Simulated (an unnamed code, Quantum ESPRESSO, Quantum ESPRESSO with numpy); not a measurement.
# Quantum ESPRESSO and the unnamed code on the carriers of NaCoO2, part 3 of 5

Aim: do two plane-wave programs agree on the gap, masses and deformation potentials of NaCoO2?

Quantum ESPRESSO 7.5 and the unnamed code; DFT PBEsol, scalar-relativistic, plane waves, PseudoDojo stringent norm-conserving pseudopotentials (the session's first sound run).

So far, gap on the ground-state mesh (eV): step 2 (ground state, Quantum ESPRESSO) 0.887.

## (5) Transport from the interpolated bands, Quantum ESPRESSO

Boltzmann transport with one relaxation time: doping only moves the chemical potential, and τ drops out of the Seebeck and Hall coefficients.

This step: DFT PBEsol, scalar-relativistic, plane waves, PseudoDojo stringent norm-conserving pseudopotentials (Quantum ESPRESSO with numpy post-processing).

Numbers from this step:

- hole density-of-states mass at 300 K: 13.8 m_e, all valleys
- electron density-of-states mass at 300 K: 3.65 m_e, all valleys; rough where light
- gap used: 0.7688 eV

Mean of the diagonal. The Seebeck coefficient by n-type doping:

| n-type doping (cm^-3) | 300 K (μV/K) | 600 K (μV/K) | 900 K (μV/K) |
| --- | --- | --- | --- |
| 1.0e17 | -858 | -496 | -366 |
| 1.0e18 | -659 | -611 | -371 |
| 3.0e18 | -565 | -630 | -381 |
| 1.0e19 | -461 | -553 | -409 |
| 3.0e19 | -368 | -462 | -439 |
| 1.0e20 | -267 | -360 | -404 |
| 3.0e20 | -182 | -268 | -321 |
| 1.0e21 | -104 | -176 | -224 |

Mean of the diagonal. Table of Seebeck coefficient by p-type doping:

| p-type doping (cm^-3) | 300 K (μV/K) | 600 K (μV/K) | 900 K (μV/K) |
| --- | --- | --- | --- |
| 1.0e17 | 992 | -449 | -365 |
| 1.0e18 | 794 | -163 | -360 |
| 3.0e18 | 699 | 353 | -348 |
| 1.0e19 | 595 | 615 | -298 |
| 3.0e19 | 501 | 570 | -115 |
| 1.0e20 | 397 | 473 | 293 |
| 3.0e20 | 303 | 379 | 390 |
| 1.0e21 | 201 | 277 | 316 |

The hot, lightly doped rows show conduction by both carriers. Its onset is set by the gap, which a semilocal level does not get right.

Settings: bands on 18×18×8 points, 1509 star functions (5 a point), sums on 96×96×48; no shift of the gap.

## (6) Deformation potentials, Quantum ESPRESSO

Levels of different cells share no zero. Differences between bands need none; single edges are taken against the potential at the nuclei and a deep semicore band.

This step gave:

| Item | Value |
| --- | --- |
| modulus for uniform scaling (Voigt) | 147 GPa |
| conduction volume potential | -2.396 eV, from the deepest semicore band |
| valence volume potential | -0.51 eV, from the deepest semicore band |
| longitudinal constants | 311, 311, 281 GPa, along x, y and z of the run's Cartesian frame, ions relaxed |
| effective acoustic potentials | 2.51, 0.58 eV, electrons and holes, as the scattering model takes them: the volume part, with a shear part where a uniaxial potential or b and d were obtained; below cubic symmetry the r.m.s. over the strain directions that were run, each counted once |
| bulk modulus | 145.3 GPa |
| volume deformation potential of the gap | -1.887 eV, dE_gap/dlnV |
| pressure coefficient of the gap | 12.8 meV/GPa |

Central differences at +-0.01; hydro per unit volume strain; mean over a degenerate set; potential at the nuclei: smooth potential under a Gaussian of 0.2 Å, mean over atoms; neither reference gives absolute potentials. Deformation, by row:

| strain | band | point | kx (Å⁻¹) | ky (Å⁻¹) | kz (Å⁻¹) | dE/d(strain), from the electrostatic potential at the nuclei (eV) | the same from the deepest semicore band (eV) | lowest branch less the mean (eV) | highest branch less the mean (eV) |
| --- | --- | --- | --- | --- | --- | --- | --- | --- | --- |
| hydro | conduction | (0,0.27,0.33) | -0.585 | 0.337 | -0.392 | -1.722 | -2.396 | - | - |
| hydro | valence | (0,0.18,0.44) | -0.406 | 0.235 | -0.518 | 0.165 | -0.51 | - | - |
| xx | conduction | (0,0.27,0.33) | -0.585 | 0.337 | -0.392 | -3.665 | -3.214 | - | - |
| xx | conduction | (0,0.27,0.33) | 0 | -0.675 | -0.392 | -1.219 | -0.768 | - | - |
| xx | valence | (0,0.18,0.44) | -0.406 | 0.235 | -0.518 | -0.903 | -0.452 | - | - |
| xx | valence | (0,0.18,0.44) | 0 | -0.469 | -0.518 | -0.697 | -0.246 | - | - |
| zz | conduction | (0,0.27,0.33) | -0.585 | 0.337 | -0.392 | 0.624 | -2.347 | - | - |
| zz | valence | (0,0.18,0.44) | -0.406 | 0.235 | -0.518 | 2.255 | -0.716 | - | - |

One per cent more volume, by uniform scaling, moves the gap of 0.77 eV by -19 meV.

## (7) Zone-centre phonons and dielectric response, Quantum ESPRESSO

Polar scattering is set by the two dielectric constants and the longitudinal optical modes, which linear response at the zone centre gives.

This step: DFT PBEsol, scalar-relativistic, plane waves, PseudoDojo stringent norm-conserving pseudopotentials (Quantum ESPRESSO 7.5).

File ph.in:

```
phonons
&INPUTPH
  prefix = 'x'
  outdir = './tmp'
  fildyn = 'g.dyn'
  tr2_ph = 1.0d-16
  epsil  = .true.
/
0.000000000 0.000000000 0.000000000
```

File scf.in:

```
&CONTROL
  calculation = 'scf'
  prefix      = 'x'
  outdir      = './tmp'
  pseudo_dir  = './pseudo'
  tprnfor     = .true.
  tstress     = .true.
/
&SYSTEM
  ibrav       = 0
  nat         = 4
  ntyp        = 3
  ecutwfc     = 104.0
  occupations = 'fixed'
  nbnd        = 21
/
&ELECTRONS
  conv_thr         = 1.0d-12
  mixing_beta      = 0.7
  electron_maxstep = 100
/
ATOMIC_SPECIES
 Na     22.9898  Na.upf
 Co     58.9332  Co.upf
 O      15.9990  O.upf
CELL_PARAMETERS angstrom
     2.860070020    0.000000000    0.000000000
    -1.430035010    2.476893293    0.000000000
     0.000000000    0.000000000    5.323643106
ATOMIC_POSITIONS crystal
 Na     0.000000000   0.000000000   0.500000000
 Co     0.000000000   0.000000000   0.000000000
 O      0.333333333   0.666666667   0.184570054
 O      0.666666667   0.333333333   0.815429946
K_POINTS automatic
 9 9 4 0 0 0
```

Started as:

```bash
> OMP_NUM_THREADS=1 mpirun -n 4 ph.x -nk 4 -in ph.in > ph.out
```

The log of the run:

```text
[banner, memory and clock lines left out]
Program PHONON v.7.5

     ./tmp/x.save/

     IMPORTANT: XC functional enforced from input :
     Exchange-correlation= PBESOL
                           (   1   4  10   8   0   0   0)
     Any further DFT definition will be discarded
     Please, verify this is what you really want

     G-vector sticks info

     Reading collected, re-writing distributed wavefunctions in ./tmp/

     Number and degeneracy of irreps per q-point
       N         xq(1)         xq(2)         xq(3)   N irreps
       1   0.000000000   0.000000000   0.000000000       8
        1   2   1   1   1   2   2   2

     Calculation of q =    0.0000000   0.0000000   0.0000000

     phonons

     bravais-lattice index     =            0
     lattice parameter (alat)  =       5.4047  a.u.
     unit-cell volume          =     254.5010 (a.u.)^3
     number of atoms/cell      =            4
     number of atomic types    =            3
     kinetic-energy cut-off    =     104.0000  Ry
     charge density cut-off    =     416.0000  Ry
     convergence threshold     =      1.0E-16
     beta                      =       0.7000
     number of iterations used =            4
     Exchange-correlation= PBESOL
                           (   1   4  10   8   0   0   0)

     celldm(1)=    5.40475  celldm(2)=    0.00000  celldm(3)=    0.00000
     celldm(4)=    0.00000  celldm(5)=    0.00000  celldm(6)=    0.00000

     crystal axes: (cart. coord. in units of alat)
               a(1) = (  1.0000  0.0000  0.0000 )
               a(2) = ( -0.5000  0.8660  0.0000 )
               a(3) = (  0.0000  0.0000  1.8614 )

     reciprocal axes: (cart. coord. in units 2 pi/alat)
               b(1) = (  1.0000  0.5774 -0.0000 )
               b(2) = (  0.0000  1.1547  0.0000 )
               b(3) = (  0.0000 -0.0000  0.5372 )

     Atoms inside the unit cell:

     Cartesian axes

     site n.  atom      mass           positions (alat units)
        1  Na     22.9898   tau(    1) = (    0.00000    0.00000    0.93068  )
        2  Co     58.9332   tau(    2) = (    0.00000    0.00000    0.00000  )
        3  O      15.9990   tau(    3) = (   -0.00000    0.57735    0.34355  )
        4  O      15.9990   tau(    4) = (    0.50000    0.28868    1.51782  )

     Computing dynamical matrix for
                    q = (   0.0000000   0.0000000   0.0000000 )

     13 Sym.Ops. (with q -> -q+G )

     G cutoff =  307.8114  (  36551 G-vectors)     FFT grid: ( 36, 36, 72)
     number of k points=    43
                       cart. coord. in units 2pi/alat
        k(    1) = (   0.0000000   0.0000000   0.0000000), wk =   0.0061728
        k(    2) = (   0.0000000   0.0000000   0.1343098), wk =   0.0123457
        k(    3) = (   0.0000000   0.0000000  -0.2686196), wk =   0.0061728
        k(    4) = (   0.0000000   0.1283001   0.0000000), wk =   0.0370370
        k(    5) = (   0.0000000   0.1283001   0.1343098), wk =   0.0370370
        k(    6) = (   0.0000000   0.1283001  -0.2686196), wk =   0.0370370
        k(    7) = (   0.0000000   0.2566001   0.0000000), wk =   0.0370370
        k(    8) = (   0.0000000   0.2566001   0.1343098), wk =   0.0370370
        k(    9) = (   0.0000000   0.2566001  -0.2686196), wk =   0.0370370
        k(   10) = (   0.0000000   0.3849002   0.0000000), wk =   0.0370370
        k(   11) = (   0.0000000   0.3849002   0.1343098), wk =   0.0370370
        k(   12) = (   0.0000000   0.3849002  -0.2686196), wk =   0.0370370
        k(   13) = (   0.0000000   0.5132002   0.0000000), wk =   0.0370370
        k(   14) = (   0.0000000   0.5132002   0.1343098), wk =   0.0370370
        k(   15) = (   0.0000000   0.5132002  -0.2686196), wk =   0.0370370
        k(   16) = (   0.1111111   0.1924501   0.0000000), wk =   0.0370370
[...]
k(   36) = (   0.3333333   0.5773503  -0.2686196), wk =   0.0123457
        k(   37) = (   0.0000000   0.1283001  -0.1343098), wk =   0.0370370
        k(   38) = (   0.0000000   0.2566001  -0.1343098), wk =   0.0370370
        k(   39) = (   0.0000000   0.3849002  -0.1343098), wk =   0.0370370
        k(   40) = (   0.0000000   0.5132002  -0.1343098), wk =   0.0370370
        k(   41) = (  -0.1111111   0.3207501  -0.1343098), wk =   0.0740741
        k(   42) = (  -0.1111111   0.4490502  -0.1343098), wk =   0.0740741
        k(   43) = (  -0.2222222   0.5132002  -0.1343098), wk =   0.0740741

     PseudoPot. # 1 for Na read from file:
     ./pseudo/Na.upf
     Pseudo is Norm-conserving, Zval =  9.0
     Using radial grid of 2016 points,  4 beta functions with:
                l(1) =   0
                l(2) =   0
                l(3) =   1
                l(4) =   1

     PseudoPot. # 2 for Co read from file:
     ./pseudo/Co.upf
     Pseudo is Norm-conserving + core correction, Zval = 17.0
     Using radial grid of 1388 points,  6 beta functions with:
                l(1) =   0
                l(2) =   0
                l(3) =   1
                l(4) =   1
                l(5) =   2
                l(6) =   2

     PseudoPot. # 3 for O  read from file:
     ./pseudo/O.upf
     Pseudo is Norm-conserving + core correction, Zval =  6.0
     Using radial grid of  936 points,  5 beta functions with:
                l(1) =   0
                l(2) =   0
                l(3) =   1
                l(4) =   1
                l(5) =   2

     Mode symmetry, D_3d (-3m)  point group:

     Electric field:
     Dielectric constant
     Born effective charges as d Force / d E

     Atomic displacements:
     There are    8 irreducible representations

     Representation     1      1 modes -  To be done

     Representation     2      2 modes -  To be done

     Representation     3      1 modes -  To be done

     Representation     4      1 modes -  To be done

     Representation     5      1 modes -  To be done

     Representation     6      2 modes -  To be done

     Representation     7      2 modes -  To be done

     Representation     8      2 modes -  To be done

     Alpha used in Ewald sum =   2.8000

     Electric Fields Calculation

      thresh= 1.000E-02 alpha_mix =  0.700 |ddv_scf|^2 =  6.262E-06

      thresh= 2.502E-04 alpha_mix =  0.700 |ddv_scf|^2 =  5.108E-05

      thresh= 7.147E-04 alpha_mix =  0.700 |ddv_scf|^2 =  4.045E-07

      thresh= 6.360E-05 alpha_mix =  0.700 |ddv_scf|^2 =  7.575E-09

      thresh= 8.704E-06 alpha_mix =  0.700 |ddv_scf|^2 =  1.469E-11

      thresh= 3.833E-07 alpha_mix =  0.700 |ddv_scf|^2 =  7.175E-13

      thresh= 8.471E-08 alpha_mix =  0.700 |ddv_scf|^2 =  1.142E-14

      thresh= 1.069E-08 alpha_mix =  0.700 |ddv_scf|^2 =  3.743E-15

      thresh= 6.118E-09 alpha_mix =  0.700 |ddv_scf|^2 =  1.518E-16

[...]
Ex  (       -1.78514        0.00000       -0.00000 )
      Ey  (        0.00000       -1.78514       -0.00000 )
      Ez  (       -0.00000       -0.00000       -1.23163 )
           atom    4  O     Mean Z*:       -1.60064
      Ex  (       -1.78514        0.00000       -0.00000 )
      Ey  (        0.00000       -1.78514       -0.00000 )
      Ez  (        0.00000       -0.00000       -1.23163 )

          Effective charges Sum: Mean:        0.00141
              0.00115       -0.00000        0.00000
             -0.00000        0.00115       -0.00000
             -0.00000       -0.00000        0.00193

          Effective charges (d Force / dE) in cartesian axis with asr applied:
           atom    1  Na    Mean Z*:        1.12812
      E*x (        0.91895       -0.00000        0.00000 )
      E*y (       -0.00000        0.91895        0.00000 )
      E*z (        0.00000        0.00000        1.54646 )
           atom    2  Co    Mean Z*:        2.07386
      E*x (        2.65191       -0.00000        0.00000 )
      E*y (       -0.00000        2.65191        0.00000 )
      E*z (       -0.00000        0.00000        0.91776 )
           atom    3  O     Mean Z*:       -1.60099
      E*x (       -1.78543        0.00000       -0.00000 )
      E*y (        0.00000       -1.78543       -0.00000 )
      E*z (       -0.00000       -0.00000       -1.23211 )
           atom    4  O     Mean Z*:       -1.60099
      E*x (       -1.78543        0.00000       -0.00000 )
      E*y (        0.00000       -1.78543       -0.00000 )
      E*z (        0.00000       -0.00000       -1.23211 )

     Representation #   1 mode #   1

     Self-consistent Calculation

      thresh= 1.000E-02 alpha_mix =  0.700 |ddv_scf|^2 =  6.277E-05

      thresh= 7.923E-04 alpha_mix =  0.700 |ddv_scf|^2 =  2.394E-04

      thresh= 1.547E-03 alpha_mix =  0.700 |ddv_scf|^2 =  4.727E-05

      thresh= 6.875E-04 alpha_mix =  0.700 |ddv_scf|^2 =  1.644E-08

      thresh= 1.282E-05 alpha_mix =  0.700 |ddv_scf|^2 =  7.534E-09

      thresh= 8.680E-06 alpha_mix =  0.700 |ddv_scf|^2 =  2.420E-11

[...]
End of self-consistent calculation

     Convergence has been achieved

     Representation #   2 modes #   2   3

     Self-consistent Calculation

[...]
End of self-consistent calculation

     Convergence has been achieved

     Representation #   3 mode #   4

     Self-consistent Calculation

[...]
End of self-consistent calculation

     Convergence has been achieved

     Representation #   4 mode #   5

     Self-consistent Calculation

[...]
End of self-consistent calculation

     Convergence has been achieved

     Representation #   5 mode #   6

     Self-consistent Calculation

[...]
End of self-consistent calculation

     Convergence has been achieved

     Representation #   6 modes #   7   8

     Self-consistent Calculation

[...]
End of self-consistent calculation

     Convergence has been achieved

     Representation #   7 modes #   9  10

     Self-consistent Calculation

[...]
thresh= 1.189E-09 alpha_mix =  0.700 |ddv_scf|^2 =  2.284E-18

     End of self-consistent calculation

     Convergence has been achieved

     Representation #   8 modes #  11  12

     Self-consistent Calculation

      thresh= 1.000E-02 alpha_mix =  0.700 |ddv_scf|^2 =  1.738E-06

      thresh= 1.318E-04 alpha_mix =  0.700 |ddv_scf|^2 =  1.011E-08

      thresh= 1.005E-05 alpha_mix =  0.700 |ddv_scf|^2 =  1.267E-10

      thresh= 1.126E-06 alpha_mix =  0.700 |ddv_scf|^2 =  4.665E-12

      thresh= 2.160E-07 alpha_mix =  0.700 |ddv_scf|^2 =  6.175E-14

      thresh= 2.485E-08 alpha_mix =  0.700 |ddv_scf|^2 =  8.718E-16

      thresh= 2.953E-09 alpha_mix =  0.700 |ddv_scf|^2 =  1.436E-17

     End of self-consistent calculation

     Convergence has been achieved

     Number of q in the star =    1
     List of q in the star:
          1   0.000000000   0.000000000   0.000000000

          Dielectric constant in cartesian axis

          (      10.502156705       0.000000000       0.000000000 )
          (       0.000000000      10.502156712       0.000000000 )
          (       0.000000000       0.000000000       4.613909968 )

          Effective charges (d Force / dE) in cartesian axis without acoustic sum rule applied (asr)

           atom    1  Na    Mean Z*:        1.12847
      Ex  (        0.91923       -0.00000        0.00000 )
      Ey  (       -0.00000        0.91923        0.00000 )
      Ez  (        0.00000        0.00000        1.54694 )
           atom    2  Co    Mean Z*:        2.07421
      Ex  (        2.65219       -0.00000        0.00000 )
      Ey  (       -0.00000        2.65219        0.00000 )
      Ez  (        0.00000       -0.00000        0.91825 )
           atom    3  O     Mean Z*:       -1.60064
      Ex  (       -1.78514        0.00000       -0.00000 )
      Ey  (        0.00000       -1.78514       -0.00000 )
      Ez  (       -0.00000       -0.00000       -1.23163 )
           atom    4  O     Mean Z*:       -1.60064
      Ex  (       -1.78514        0.00000       -0.00000 )
      Ey  (        0.00000       -1.78514       -0.00000 )
      Ez  (        0.00000       -0.00000       -1.23163 )

          Effective charges Sum: Mean:        0.00141
              0.00115       -0.00000        0.00000
             -0.00000        0.00115       -0.00000
             -0.00000       -0.00000        0.00193

          Effective charges (d Force / dE) in cartesian axis with asr applied:
           atom    1  Na    Mean Z*:        1.12812
      E*x (        0.91895       -0.00000        0.00000 )
      E*y (       -0.00000        0.91895        0.00000 )
      E*z (        0.00000        0.00000        1.54646 )
           atom    2  Co    Mean Z*:        2.07386
      E*x (        2.65191       -0.00000        0.00000 )
      E*y (       -0.00000        2.65191        0.00000 )
      E*z (       -0.00000        0.00000        0.91776 )
           atom    3  O     Mean Z*:       -1.60099
      E*x (       -1.78543        0.00000       -0.00000 )
      E*y (        0.00000       -1.78543       -0.00000 )
      E*z (       -0.00000       -0.00000       -1.23211 )
           atom    4  O     Mean Z*:       -1.60099
      E*x (       -1.78543        0.00000       -0.00000 )
      E*y (        0.00000       -1.78543       -0.00000 )
      E*z (        0.00000       -0.00000       -1.23211 )

     Diagonalizing the dynamical matrix

     q = (    0.000000000   0.000000000   0.000000000 )

 **************************************************************************
     freq (    1) =       0.145347 [THz] =       4.848265 [cm-1]
     freq (    2) =       0.145347 [THz] =       4.848265 [cm-1]
     freq (    3) =       0.201747 [THz] =       6.729551 [cm-1]
     freq (    4) =       4.757355 [THz] =     158.688270 [cm-1]
     freq (    5) =       4.757355 [THz] =     158.688270 [cm-1]
     freq (    6) =      10.000587 [THz] =     333.583666 [cm-1]
     freq (    7) =      13.401866 [THz] =     447.038123 [cm-1]
     freq (    8) =      13.401866 [THz] =     447.038123 [cm-1]
     freq (    9) =      15.925743 [THz] =     531.225596 [cm-1]
     freq (   10) =      15.991510 [THz] =     533.419357 [cm-1]
     freq (   11) =      15.991510 [THz] =     533.419358 [cm-1]
     freq (   12) =      17.122500 [THz] =     571.145113 [cm-1]
 **************************************************************************

     Mode symmetry, D_3d (-3m)  point group:

     freq (   1-   2) =          4.8  [cm-1]   --> E_u  L_3'       I
     freq (   3-   3) =          6.7  [cm-1]   --> A_2u L_2'       I
     freq (   4-   5) =        158.7  [cm-1]   --> E_u  L_3'       I
     freq (   6-   6) =        333.6  [cm-1]   --> A_2u L_2'       I
     freq (   7-   8) =        447.0  [cm-1]   --> E_g  L_3        R
     freq (   9-   9) =        531.2  [cm-1]   --> A_2u L_2'       I
     freq (  10-  11) =        533.4  [cm-1]   --> E_u  L_3'       I
     freq (  12-  12) =        571.1  [cm-1]   --> A_1g L_1        R
```

ε∞:

```
10.50  0.00  0.00
 0.00 10.50  0.00
 0.00  0.00  4.61
```

Born charge (rows field, columns displacement), before the sum rule (e), principal values of the symmetric part by kind of site:

| atom | atoms with these values | low | middle | high | mean |
| --- | --- | --- | --- | --- | --- |
| Na1 | 1 | 0.92 | 0.92 | 1.55 | 1.13 |
| Co2 | 1 | 0.92 | 2.65 | 2.65 | 2.07 |
| O3 | 2 | -1.79 | -1.79 | -1.23 | -1.60 |

In full for Co2:

```
2.65 0.00 0.00
0.00 2.65 0.00
0.00 0.00 0.92
```

Normalised displacements of the dynamical-matrix file; no sum rule. Modes at Γ, with each element's share of the kinetic energy:

| mode | frequency (cm⁻¹) | symmetry | Na % | Co % | O % |
| --- | --- | --- | --- | --- | --- |
| 1 | 4.8 | E_u L_3' I | 16 | 55 | 29 |
| 2 | 4.8 | E_u L_3' I | 16 | 55 | 29 |
| 3 | 6.7 | A_2u L_2' I | 19 | 52 | 28 |
| 4 | 158.7 | E_u L_3' I | 83 | 14 | 3 |
| 5 | 158.7 | E_u L_3' I | 83 | 14 | 3 |
| 6 | 333.6 | A_2u L_2' I | 80 | 10 | 10 |
| 7 | 447.0 | E_g L_3 R | 0 | 0 | 100 |
| 8 | 447.0 | E_g L_3 R | 0 | 0 | 100 |
| 9 | 531.2 | A_2u L_2' I | 0 | 38 | 62 |
| 10 | 533.4 | E_u L_3' I | 0 | 32 | 68 |
| 11 | 533.4 | E_u L_3' I | 0 | 32 | 68 |
| 12 | 571.1 | A_1g L_1 R | 0 | 0 | 100 |

Displacements in mode 5 (158.7 cm⁻¹), the largest set to 1:
```
Na1  0.00 -1.00  0.00
Co2  0.00  0.25  0.00
O3   0.00  0.17  0.00
O4   0.00  0.17  0.00
```

Displacements in mode 11 (533.4 cm⁻¹), the largest set to 1:
```
Na1  0.00 -0.10  0.00
Co2  0.00 -0.50  0.00
O3   0.00  1.00  0.00
O4   0.00  1.00  0.00
```

The principal values of the ε∞ are 4.61, 10.50 and 10.50. Mean Born charge (rows field, columns displacement), before the sum rule: Na1 1.13, Co2 2.07, O3 -1.60 e.

[end of part 3 of 5]

[Launcher and loader lines and one remark on files are left out of these logs.]

[Logs are printed without paths, hosts, clocks, repeated set-up lines and the standing remarks that a program may print on its own settings, such as how far it seeks lower states.]

[Hosts, paths, dates, database ids (printed as entryN), source tags and the programs' standing remarks are cut or masked in the printed files.]
